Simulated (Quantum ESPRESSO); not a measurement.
# Angle-resolved view of the (110) face of bcc W (10-atom slab)

Wanted: the bands by layer, the work function or ionisation potential, and valence spectra of the (110) face of bcc W (10-atom slab). Spin–orbit coupling is left out of the bands unless a step names it.

From the literature, measured:
- Work function, clean W(110), literature thermionic value: 5.25 eV (thermionic emission (literature); single crystal used for calibration; Literature thermionic value used here to calibrate the spectrometer). Quoted in “Viable thermionic emission from graphene-covered metals”, 2012, arxiv:1204.5260.
- Band energy, binding energy below Fermi level of the Dirac-like surface resonance crossing at surface Gamma (kx = 0, ky = 0): 1.25 eV (spin-resolved time-of-flight momentum microscopy (ARPES); clean W(110) single-crystal surface; Surface resonance overlapping bulk bands, not a true gap state; crossing energy read from momentum-microscopy band sections.). “Spin texture of time-reversal symmetry invariant surface states on W(110)”, 2016, pmc:4942615.
- Relaxation, clean W(110), change of first interlayer spacing d12: -3.1 % (earlier experiment quoted in table; clean W(110) surface; quoted from earlier experiment; caption says percentage is of the bulk lattice constant, not explicitly of the interlayer spacing). Quoted in “Strain relaxation in small adsorbate islands: O on W(110)”, 2008, arxiv:0804.3953.

Method: DFT, PBEsol, plane waves, ultrasoft GBRV pseudopotentials, scalar-relativistic, in Quantum ESPRESSO 7.5.

## 1. Starting point

The cell holds 10 atoms: 10 W. Its edges and angles: a = 3.165 Å, b = 2.741 Å, c = 34.142 Å, α = 90.0°, β = 90.0°, γ = 54.7°. It derives from W. How the cell was made: stoichiometric; both faces alike; layers: 10. Regions: L1, 1 atom (1 W); L2, 1 atom (1 W); L3, 1 atom (1 W); mid, 2 atoms (2 W); rest, 5 atoms (5 W). Vacuum lies along c.

## 2. Relaxation

Levels and vacuum steps follow bond lengths, so the atoms are relaxed first. 4 atoms are held to stand for the bulk.

File relax.in:

```
&control
  calculation = 'relax'
  prefix = 'pes'
  outdir = './tmp'
  pseudo_dir = './pp'
  tprnfor = .true.
  nstep = 45
  forc_conv_thr = 0.00117
/
&system
  ibrav = 0
  nat = 10
  ntyp = 1
  ecutwfc = 40.0
  ecutrho = 200.0
  occupations = 'smearing'
  nbnd = 80
  smearing = 'fd'
  degauss = 0.00367
/
&electrons
  conv_thr = 6e-08
  mixing_beta = 0.3
  electron_maxstep = 120
  mixing_mode = 'local-TF'
/
&ions
/
ATOMIC_SPECIES
W 183.8400 w_pbesol_v1.2.uspp.F.UPF
CELL_PARAMETERS angstrom
 3.165000000 0.000000000 0.000000000
 1.582500000 2.237992962 0.000000000
 0.000000000 0.000000000 34.141936662
ATOMIC_POSITIONS crystal
W 0.000000000 0.000000000 0.794973552
W 0.500000000 0.000000000 0.729423874
W 0.000000000 0.000000000 0.663874196
W 0.500000000 0.000000000 0.598324517 0 0 0
W 0.000000000 0.000000000 0.532774839 0 0 0
W 0.500000000 0.000000000 0.467225161 0 0 0
W 0.000000000 0.000000000 0.401675483 0 0 0
W 0.500000000 0.000000000 0.336125804
W 0.000000000 0.000000000 0.270576126
W 0.500000000 0.000000000 0.205026448
K_POINTS automatic
14 14 1 0 0 0
```

On the command line:

```sh
$ OMP_NUM_THREADS=1 mpirun -n 4 pw.x -nk 4 -in relax.in > relax.out
```

The program printed:

```text
Program PWSCF v.7.5 starts

     This program is part of the open-source Quantum ESPRESSO suite
     for quantum simulation of materials; please cite
         "P. Giannozzi et al., J. Phys.:Condens. Matter 21 395502 (2009);
         "P. Giannozzi et al., J. Phys.:Condens. Matter 29 465901 (2017);
         "P. Giannozzi et al., J. Chem. Phys. 152 154105 (2020);
          URL
     in publications or presentations arising from this work. More details at

     Parallel version (MPI & OpenMP), running on       4 processor cores
     Number of MPI processes:                 4
     Threads/MPI process:                     1

     MPI processes distributed on     1 nodes
     29303 MiB available memory on the printing compute node when the environment starts

     Current dimensions of program PWSCF are:
     Max number of different atomic species (ntypx) = 10
     Max number of k-points (npk) =  40000
     Max angular momentum in pseudopotentials (lmaxx) =  4
     Message from routine setup:
     using ibrav=0 with symmetry is DISCOURAGED, use correct ibrav instead

     K-points division:     npool     =       4
     Subspace diagonalization in iterative solution of the eigenvalue problem:
     a serial algorithm will be used

     G-vector sticks info
     --------------------
     sticks:   dense  smooth     PW     G-vecs:    dense   smooth      PW
     Sum         399     321    117                77941    55707   11521

     Using Slab Decomposition

     bravais-lattice index     =            0
     lattice parameter (alat)  =       5.9810  a.u.
     unit-cell volume          =    1631.9888 (a.u.)^3
     number of atoms/cell      =           10
     number of atomic types    =            1
     number of electrons       =       140.00
     number of Kohn-Sham states=           80
     kinetic-energy cutoff     =      40.0000  Ry
     charge density cutoff     =     200.0000  Ry
     scf convergence threshold =      6.0E-08
     mixing beta               =       0.3000
     number of iterations used =            8  local-TF  mixing
     energy convergence thresh.=      1.0E-04
     force convergence thresh. =      1.2E-03
     Exchange-correlation= SLA  PW   PSX  PSC
                           (   1   4  10   8   0   0   0)
     nstep                     =           45

     celldm(1)=   5.980983  celldm(2)=   0.000000  celldm(3)=   0.000000
     celldm(4)=   0.000000  celldm(5)=   0.000000  celldm(6)=   0.000000

     crystal axes: (cart. coord. in units of alat)
               a(1) = (   1.000000   0.000000   0.000000 )
               a(2) = (   0.500000   0.707107   0.000000 )
               a(3) = (   0.000000   0.000000  10.787342 )

     reciprocal axes: (cart. coord. in units 2 pi/alat)
               b(1) = (  1.000000 -0.707107  0.000000 )
[...]
ewald contribution        =    5140.05430429 Ry

     convergence has been achieved in  17 iterations

[...]
Forces acting on atoms (cartesian axes, Ry/au):

     atom    1 type  1   force =     0.00000000    0.00000000   -0.03175847
     atom    2 type  1   force =     0.00000000    0.00000000    0.02793427
     atom    3 type  1   force =     0.00000000    0.00000000   -0.00119090
[...]
atom    9 type  1   force =     0.00000000   -0.00000000   -0.02793427
     atom   10 type  1   force =     0.00000000    0.00000000    0.03175847

     Total force =     0.059839     Total SCF correction =     0.000205

     BFGS Geometry Optimization
     Energy error            =      3.6E-03 Ry
     Gradient error          =      3.2E-02 Ry/Bohr

     number of scf cycles    =   1
     number of bfgs steps    =   0

     energy             new  =   -1590.1724492368 Ry

     new trust radius        =       0.0317584679 bohr
     new conv_thr            =       0.0000000600 Ry

ATOMIC_POSITIONS (crystal)
W                0.0000000000        0.0000000000        0.7944813170
W                0.5000000000        0.0000000000        0.7298568365
W                0.0000000000        0.0000000000        0.6638557378
W                0.5000000000        0.0000000000        0.5983245170    0   0   0
W                0.0000000000        0.0000000000        0.5327748390    0   0   0
W                0.5000000000        0.0000000000        0.4672251610    0   0   0
W                0.0000000000        0.0000000000        0.4016754830    0   0   0
W                0.5000000000        0.0000000000        0.3361442622
W                0.0000000000       -0.0000000000        0.2701431635
W                0.5000000000        0.0000000000        0.2055186830

     XML data file
     NEW-OLD atomic charge density approx. for the potential

[...]
per-process dynamical memory:   244.3 Mb

     Self-consistent Calculation

[...]
total energy              =   -1590.17533158 Ry
     estimated scf accuracy    <       0.00000860 Ry

     iteration # 11     ecut=    40.00 Ry     beta= 0.30
     Davidson diagonalization with overlap
     ethr =  4.60E-10,  avg # of iterations =  5.3

     negative rho (up, down):  6.337E-01 0.000E+00

     total cpu time spent up to now is      602.5 secs

     total energy              =   -1590.17533200 Ry
     estimated scf accuracy    <       0.00000050 Ry

     iteration # 12     ecut=    40.00 Ry     beta= 0.30
     Davidson diagonalization with overlap
     ethr =  3.55E-10,  avg # of iterations =  2.6

     negative rho (up, down):  6.337E-01 0.000E+00

     total cpu time spent up to now is      621.2 secs

     End of self-consistent calculation

[...]
[... cut ...]
[...]
k = 0.2857-0.2020 0.0000 (  7002 PWs)   bands (ev):

[...]
k = 0.2857-0.1010 0.0000 (  6985 PWs)   bands (ev):

[...]
k = 0.2857 0.0000 0.0000 (  6998 PWs)   bands (ev):

[...]
k = 0.2857 0.3030 0.0000 (  6991 PWs)   bands (ev):

[...]
11.1731  11.2076  11.4343  11.4376  11.8998  11.9057  14.4325  14.4545
    14.5415  14.5656  14.6706  14.7135  14.8817  14.9307  15.0520  15.1529
[key lines of the parts left out:]
the Fermi energy is    13.1294 ev
```

The job ended after 26 min (4 MPI ranks of Arm Neoverse V2, shared host).

The run was cut off at the time limit before the relaxation met all its tests.

(Part 1 of 5 ends here.)

[Logs are printed without paths, hosts, clocks, repeated set-up lines and the standing remarks that a program may print on its own settings, such as how far it seeks lower states.]

[Hosts, paths, dates, database ids (printed as entryN), source tags and the programs' standing remarks are cut or masked in the printed files.]

[Maps of the electrostatic potential energy from the unnamed code leave out the sawtooth potential of an applied field or a dipole correction, so their vacuum need not be flat; work functions include it.]
